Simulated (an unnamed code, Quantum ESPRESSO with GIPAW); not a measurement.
## LiH2N: NMR parameters from first principles

The task is to compute NMR shifts of LiH2N site by site and to simulate its spectra.

Program: Quantum ESPRESSO with GIPAW 8.0dev (patched build). Level of theory: DFT, PBEsol, plane-wave PAW (pslibrary 1.0.0 recipes), scalar-relativistic, GIPAW; a patched development version of the program. Results are calculated unless marked as measured.

**1. Starting point**

Symmetry: Cc, No. 9, monoclinic system. Conventional cell: a = 3.526 Å, b = 7.150 Å, c = 5.638 Å, α = 90.00°, β = 105.85°, γ = 90.00°. Nearest to N lie 2 H at 1.04 Å and 3 Li at 2.03 to 2.09 Å. Nearest to Li lie 1 H at 1.91 Å and 3 N at 2.03 to 2.09 Å. Nearest to H lie 1 N at 1.04 Å and 1 H at 1.61 Å and 1 Li at 1.91 Å. H has 1 N at 1.04 Å nearest. Farther neighbours and most contacts between anions are not listed.

The cell is a computed entry of the Materials Project; it need not be the form that is stable at ambient conditions.

This structure had its atoms relaxed beforehand (DFT, PBEsol, plane-wave PAW (pslibrary 1.0.0 recipes), Quantum ESPRESSO with GIPAW), starting from the database entry, since shieldings follow bond lengths closely.

**2. Self-consistent run**

The shielding is a linear response of the occupied states, which this run provides. It is converged far beyond what an energy needs, since the response uses the wavefunctions themselves. No empty states are asked for: the response is solved without them. The mesh has a spacing of 0.35 Å⁻¹ at most. The PAW files were made with ld1.x from the pslibrary 1.0.0 recipes, with GIPAW reconstruction switched on.

scf.in reads:

```
&control
  calculation = 'scf'
  prefix = 'x'
  outdir = './tmp/'
  pseudo_dir = './'
/
&system
  ibrav = 0
  nat = 8
  ntyp = 3
  ecutwfc = 55
  ecutrho = 340
  nbnd = 10
/
&electrons
  conv_thr = 1.0d-10
  mixing_beta = 0.7
  electron_maxstep = 100
/
ATOMIC_SPECIES
  N 14.007 N.pbesol-n-kjpaw_psl.1.0.0-gipaw.UPF
  Li 6.940 Li.pbesol-sl-kjpaw_psl.1.0.0-gipaw.UPF
  H 1.008 H.pbesol-kjpaw_psl.1.0.0-gipaw.UPF
CELL_PARAMETERS angstrom
  1.76313100 -3.57476000 0.00000000
  1.76313100 3.57476000 0.00000000
  -1.53993400 0.00000000 5.42314400
ATOMIC_POSITIONS crystal
  N 0.44894759 0.12048179 0.66356102
  N 0.12048179 0.44894759 0.16356102
  Li 0.65933174 0.06264148 0.34986851
  Li 0.06264148 0.65933174 0.84986851
  H 0.20347991 0.86607590 0.51468306
  H 0.86607590 0.20347991 0.01468306
  H 0.32398636 0.36855524 0.17760842
  H 0.36855524 0.32398636 0.67760842
K_POINTS automatic
  6 6 4 0 0 0
```

Started as:

```sh
$ mpirun -np 4 pw.x -nk 4 -in scf.in > scf.out
```

What it wrote:

```text
[...]
as large as its charge; the limit is 4.5
     Functions over the limit replaced by smooth ones with the moment of the charge, as mend_augmentation asks: 2
     This moves results (see INPUT_PW). Waves and levels in the save fit builds from 8.0dev_s219 on
     using ibrav=0 with symmetry is DISCOURAGED, use correct ibrav instead

     bravais-lattice index     =            0
     lattice parameter (alat)  =       7.5323  a.u.
     unit-cell volume          =     461.3274 (a.u.)^3
     number of atoms/cell      =            8
     number of atomic types    =            3
     number of electrons       =        20.00
     number of Kohn-Sham states=           10
     kinetic-energy cutoff     =      55.0000  Ry
     charge density cutoff     =     340.0000  Ry
     scf convergence threshold =      1.0E-10
     mixing beta               =       0.7000
     number of iterations used =            8  plain     mixing
     Exchange-correlation= SLA-PW-PSX-PSC
                           (   1   4  10   8   0   0   0)
[...]
N                 5.00    14.00700     N ( 1.00)
     Li                3.00     6.94000     Li( 1.00)
     H                 1.00     1.00800     H ( 1.00)

      2 Sym. Ops. (no inversion) found ( 1 have fractional translation)
[...]
number of k points=    47
[...]
Dense  grid:    48879 G-vectors     FFT dimensions: (  45,  45,  64)

     Smooth grid:    25447 G-vectors     FFT dimensions: (  36,  36,  54)

     Check: negative core charge=   -0.000006

     Initial potential from superposition of free atoms

     starting charge      19.9903, renormalised to      20.0000
     Starting wfcs are   22 randomized atomic wfcs

     Self-consistent Calculation

     iteration #  1     ecut=    55.00 Ry     beta= 0.70
     Davidson diagonalization with overlap
     ethr =  1.00E-02,  avg # of iterations =  2.0

     total energy              =     -89.68820955 Ry
     estimated scf accuracy    <       1.40042390 Ry

     iteration #  2     ecut=    55.00 Ry     beta= 0.70
     Davidson diagonalization with overlap
     ethr =  7.00E-03,  avg # of iterations =  2.6

     total energy              =     -90.08505737 Ry
     estimated scf accuracy    <       1.23263160 Ry

     iteration #  3     ecut=    55.00 Ry     beta= 0.70
     Davidson diagonalization with overlap
     ethr =  6.16E-03,  avg # of iterations =  2.0

     total energy              =     -90.29578045 Ry
     estimated scf accuracy    <       0.01167238 Ry

[...]
total energy              =     -90.30433602 Ry
[...]
iteration # 14     ecut=    55.00 Ry     beta= 0.70
     Davidson diagonalization with overlap
     ethr =  1.28E-11,  avg # of iterations =  2.0

     total energy              =     -90.30433603 Ry
     estimated scf accuracy    <          1.9E-10 Ry

     iteration # 15     ecut=    55.00 Ry     beta= 0.70
     Davidson diagonalization with overlap
     ethr =  9.41E-13,  avg # of iterations =  4.6

     End of self-consistent calculation
     [one-electron energies left out]

!    total energy              =     -90.30433603 Ry
     total all-electron energy =      -252.932848 Ry
     estimated scf accuracy    <          6.0E-11 Ry

     The total energy is the sum of the following terms:
     one-electron contribution =     -40.66980058 Ry
     hartree contribution      =      24.09318083 Ry
     xc contribution           =     -21.31141173 Ry
     ewald contribution        =     -37.37323864 Ry
     one-center paw contrib.   =     -15.04306591 Ry

     convergence has been achieved in  15 iterations
[...]
JOB DONE.
```

Elapsed: 17 s, on 4 MPI ranks of Arm Neoverse V1, shared host; peak memory 0.35 GiB.

It converged in 15 cycles to an estimated accuracy of 6e-11 Ry, on 47 irreducible k-points.

**3. Shieldings**

A uniform field breaks periodicity, so gipaw.x applies it as a wave of small q and takes the limit. It solves for the first-order states, builds the induced current and gets the field at each nucleus by Biot–Savart; the PAW spheres add what the smooth waves miss near the nuclei. pawproj makes the reconstruction use the PAW data sets' own projectors.

nmr.in reads:

```
&inputgipaw
  job = 'nmr'
  prefix = 'x'
  tmp_dir = './tmp/'
  restart_mode = 'from_scratch'
  verbosity = 'low'
  q_gipaw = 0.01
  spline_ps = .true.
  conv_threshold = 1.0d-14
  use_nmr_macroscopic_shape = .false.
  pawproj(1) = .true.
  pawproj(2) = .true.
  pawproj(3) = .true.
/
```

Started as:

```sh
$ mpirun -np 4 gipaw.x -in nmr.in > nmr.out
```

What it wrote:

```text
[banner, memory and clock lines left out]
[a note of our patched build left out]

     Parallelizing q-star over 1 images

     IMPORTANT: XC functional enforced from input :
     Exchange-correlation= PBESOL
                           (   1   4  10   8   0   0   0)
     Any further DFT definition will be discarded
     Please, verify this is what you really want

     In N.pbesol-n-kjpaw_psl.1.0.0-gipaw.UPF the largest augmentation function (projectors 1 and 4, L = 1) is 9.4 times
     as large as its charge; the limit is 4.5
     Functions over the limit replaced by smooth ones with the moment of the charge, as in the saved run: 2

     Check: negative core charge=   -0.000006
[...]
projs nearly linearly dependent: l=0  n1,n2= 1, 2  s=  0.99970544
[...]
alpha_pv=     86.6723 eV

     spline_ps is .false., expect some extrapolation errors

     q-space interpolation up to    66.00 Rydberg

     GIPAW job: nmr
     NMR macroscopic correction: no
[...]
Computing the magnetic susceptibility     isolve=0    ethr=  0.1000E-13
     Starting from scratch
     k-point #    1 of    47      pool #  1    cpu time:       0.6
[...]
End of magnetic susceptibility calculation

     f-sum rule (1st term):
           -17.4053         -0.0000         -0.0152
            -0.0000        -17.3773          0.0000
            -0.0154         -0.0000        -17.3934

     f-sum rule (2nd term):
            -0.1528          0.0000          0.0155
            -0.0000         -0.1800         -0.0000
             0.0158          0.0000         -0.1644

     f-sum rule (should be   -17.5567):
           -17.5581         -0.0000          0.0003
            -0.0000        -17.5573          0.0000
             0.0003         -0.0000        -17.5578

[... susceptibilities left out ...]
     Contributions to the NMR chemical shifts: -------------------------------

     Macroscopic shape contribution in ppm:                    0.00
             0.0000          0.0000          0.0000
             0.0000          0.0000          0.0000
             0.0000          0.0000          0.0000

     Core contribution in ppm:

     Atom  1  N   pos: ( -0.004481 -0.294584  0.902825)  core sigma:         235.22
     Atom  2  N   pos: (  0.188691  0.294584  0.222537)  core sigma:         235.22
     Atom  3  Li  pos: (  0.184188 -0.535140  0.476023)  core sigma:           0.00
     Atom  4  Li  pos: ( -0.008984  0.535140  1.156311)  core sigma:           0.00
     Atom  5  H   pos: (  0.274263  0.594248  0.700265)  core sigma:           0.00
     Atom  6  H   pos: (  0.467435 -0.594248  0.019977)  core sigma:           0.00
     Atom  7  H   pos: (  0.237721  0.039971  0.241650)  core sigma:           0.00
     Atom  8  H   pos: (  0.044549 -0.039971  0.921938)  core sigma:           0.00

     Bare contribution in ppm:

     Atom  1  N   pos: ( -0.004481 -0.294584  0.902825)  bare sigma:          39.61
[...]
Atom  2  N   pos: (  0.188691  0.294584  0.222537)  bare sigma:          39.61
[...]
Atom  3  Li  pos: (  0.184188 -0.535140  0.476023)  bare sigma:          12.81
[...]
Atom  4  Li  pos: ( -0.008984  0.535140  1.156311)  bare sigma:          12.81
[...]
Atom  5  H   pos: (  0.274263  0.594248  0.700265)  bare sigma:          21.44
[...]
Atom  6  H   pos: (  0.467435 -0.594248  0.019977)  bare sigma:          21.44
[...]
Atom  7  H   pos: (  0.237721  0.039971  0.241650)  bare sigma:          24.44
[...]
Atom  8  H   pos: (  0.044549 -0.039971  0.921938)  bare sigma:          24.44
[...]
Diamagnetic contribution in ppm:

     Atom  1  N   pos: ( -0.004481 -0.294584  0.902825)  dia sigma:           6.68
[...]
Atom  2  N   pos: (  0.188691  0.294584  0.222537)  dia sigma:           6.68
[...]
Atom  3  Li  pos: (  0.184188 -0.535140  0.476023)  dia sigma:          69.16
[...]
Atom  4  Li  pos: ( -0.008984  0.535140  1.156311)  dia sigma:          69.16
[...]
Atom  5  H   pos: (  0.274263  0.594248  0.700265)  dia sigma:           1.05
[...]
Atom  6  H   pos: (  0.467435 -0.594248  0.019977)  dia sigma:           1.05
[...]
Atom  7  H   pos: (  0.237721  0.039971  0.241650)  dia sigma:           1.06
[...]
Atom  8  H   pos: (  0.044549 -0.039971  0.921938)  dia sigma:           1.06
[...]
Paramagnetic contribution in ppm:

     Atom  1  N   pos: ( -0.004481 -0.294584  0.902825)  para sigma:         -31.31
[...]
Atom  2  N   pos: (  0.188691  0.294584  0.222537)  para sigma:         -31.31
[...]
Atom  3  Li  pos: (  0.184188 -0.535140  0.476023)  para sigma:          -2.79
[...]
Atom  4  Li  pos: ( -0.008984  0.535140  1.156311)  para sigma:          -2.79
[...]
Atom  5  H   pos: (  0.274263  0.594248  0.700265)  para sigma:           0.00
[...]
Atom  6  H   pos: (  0.467435 -0.594248  0.019977)  para sigma:           0.00
[...]
Atom  7  H   pos: (  0.237721  0.039971  0.241650)  para sigma:           0.00
[...]
Atom  8  H   pos: (  0.044549 -0.039971  0.921938)  para sigma:           0.00
[...]
Paramagnetic US occ-occ contribution in ppm:

     Atom  1  N   pos: ( -0.004481 -0.294584  0.902825)  para_oo sigma:          -0.32
[...]
Atom  2  N   pos: (  0.188691  0.294584  0.222537)  para_oo sigma:          -0.32
[...]
Atom  3  Li  pos: (  0.184188 -0.535140  0.476023)  para_oo sigma:          -0.01
[...]
Atom  4  Li  pos: ( -0.008984  0.535140  1.156311)  para_oo sigma:          -0.01
[...]
Atom  5  H   pos: (  0.274263  0.594248  0.700265)  para_oo sigma:           0.00
[...]
Atom  6  H   pos: (  0.467435 -0.594248  0.019977)  para_oo sigma:           0.00
[...]
Atom  7  H   pos: (  0.237721  0.039971  0.241650)  para_oo sigma:           0.00
[...]
Atom  8  H   pos: (  0.044549 -0.039971  0.921938)  para_oo sigma:           0.00
[...]
Paramagnetic US L_R Q_R contribution in ppm:

     Atom  1  N   pos: ( -0.004481 -0.294584  0.902825)  para_lq sigma:         -52.50
[...]
Atom  2  N   pos: (  0.188691  0.294584  0.222537)  para_lq sigma:         -52.50
[...]
Atom  3  Li  pos: (  0.184188 -0.535140  0.476023)  para_lq sigma:          -0.18
[...]
Atom  4  Li  pos: ( -0.008984  0.535140  1.156311)  para_lq sigma:          -0.18
[...]
Atom  5  H   pos: (  0.274263  0.594248  0.700265)  para_lq sigma:           0.00
[...]
Atom  6  H   pos: (  0.467435 -0.594248  0.019977)  para_lq sigma:           0.00
[...]
Atom  7  H   pos: (  0.237721  0.039971  0.241650)  para_lq sigma:           0.00
[...]
Atom  8  H   pos: (  0.044549 -0.039971  0.921938)  para_lq sigma:           0.00
[...]
Total NMR chemical shifts in ppm: ---------------------------------------
     (adopting the Simpson convention for anisotropy and asymmetry)-----------

     Atom  1  N   pos: ( -0.004481 -0.294584  0.902825)  Total sigma:         197.38
           185.9725          0.0975         -3.0975
            -0.4954        206.4260          1.4020
            -1.5890         13.9452        199.7354

     N       1    anisotropy:     21.24    eta:    0.6754
[...]
Atom  2  N   pos: (  0.188691  0.294584  0.222537)  Total sigma:         197.38
[... its tensor is left out ...]
     Atom  3  Li  pos: (  0.184188 -0.535140  0.476023)  Total sigma:          79.00
            84.1968         -1.7515         -3.2548
            -3.2648         72.7722          4.3779
            -2.6920          4.7261         80.0317

     Li      3    anisotropy:    -12.74    eta:    0.9163
[...]
Atom  4  Li  pos: ( -0.008984  0.535140  1.156311)  Total sigma:          79.00
[... its tensor is left out ...]
     Atom  5  H   pos: (  0.274263  0.594248  0.700265)  Total sigma:          22.48
            22.0244          2.2473          7.1936
             1.0134         17.9628          2.3560
             7.3479          4.0908         27.4593

     H       5    anisotropy:     16.28    eta:    0.0904
[...]
Atom  6  H   pos: (  0.467435 -0.594248  0.019977)  Total sigma:          22.48
[... its tensor is left out ...]
     Atom  7  H   pos: (  0.237721  0.039971  0.241650)  Total sigma:          25.51
            21.3952         -1.9762          0.7873
            -2.9349         32.7116         -1.6383
             0.8554         -1.1322         22.4112

     H       7    anisotropy:     11.89    eta:    0.2112
[...]
Atom  8  H   pos: (  0.044549 -0.039971  0.921938)  Total sigma:          25.51
[... its tensor is left out ...]
```

Elapsed: 4.6 min, on 4 MPI ranks; peak memory 0.29 GiB; 19 min of CPU time.

The f-sum rule is met to 0.0014 of 17.6 (0.008 %). Converged shieldings require that this miss be small, but a small miss does not prove them. This build smooths some augmentation functions of the files as it reads them, which, it says, moves results; by how much was not measured here.

From the symmetric part of each tensor, with principal values σ11 ≤ σ22 ≤ σ33: σ_iso is their mean, the span is σ33 − σ11 and the skew 3(σ_iso − σ22)/span. (gipaw.x prints an anisotropy in another convention.)

```
site  atom no.  atoms in cell  σ_iso (ppm)  span (ppm)   skew
   N         1              2        197.4        26.0   0.26
  Li         3              2        79.00       16.64  -0.06
H(1)         5              2        22.48       16.77   0.88
H(2)         7              2        25.51       12.73   0.74
```

The macroscopic shape term is switched off. For a spherical sample the valence susceptibility of this run would add about 7 ppm to every site, a rough estimate, since the susceptibility converges slowly and lacks part of the PAW terms. Differences within the crystal don't depend on it, but shieldings of different compounds can't be compared to better than a few ppm without it.

In this run the largest span is that of N (site symmetry 1), with principal values 185.5, 195.1 and 211.5 ppm. On H(2) the most shielded direction lies 4° off its short bond to N.

(Continued in part 2 of 2.)

[Banner, clock, file and message-heading lines were taken out of the pw.x and gipaw.x logs.]

[Logs are printed without paths, hosts, clocks, repeated set-up lines and the standing remarks that a program may print on its own settings, such as how far it seeks lower states.]

[Hosts, paths, dates, database ids (printed as entryN), source tags and the programs' standing remarks are cut or masked in the printed files.]

[Where no reference line passes its bar on scatter, no shift is given, so a measured shift of this compound may stand uncompared.]
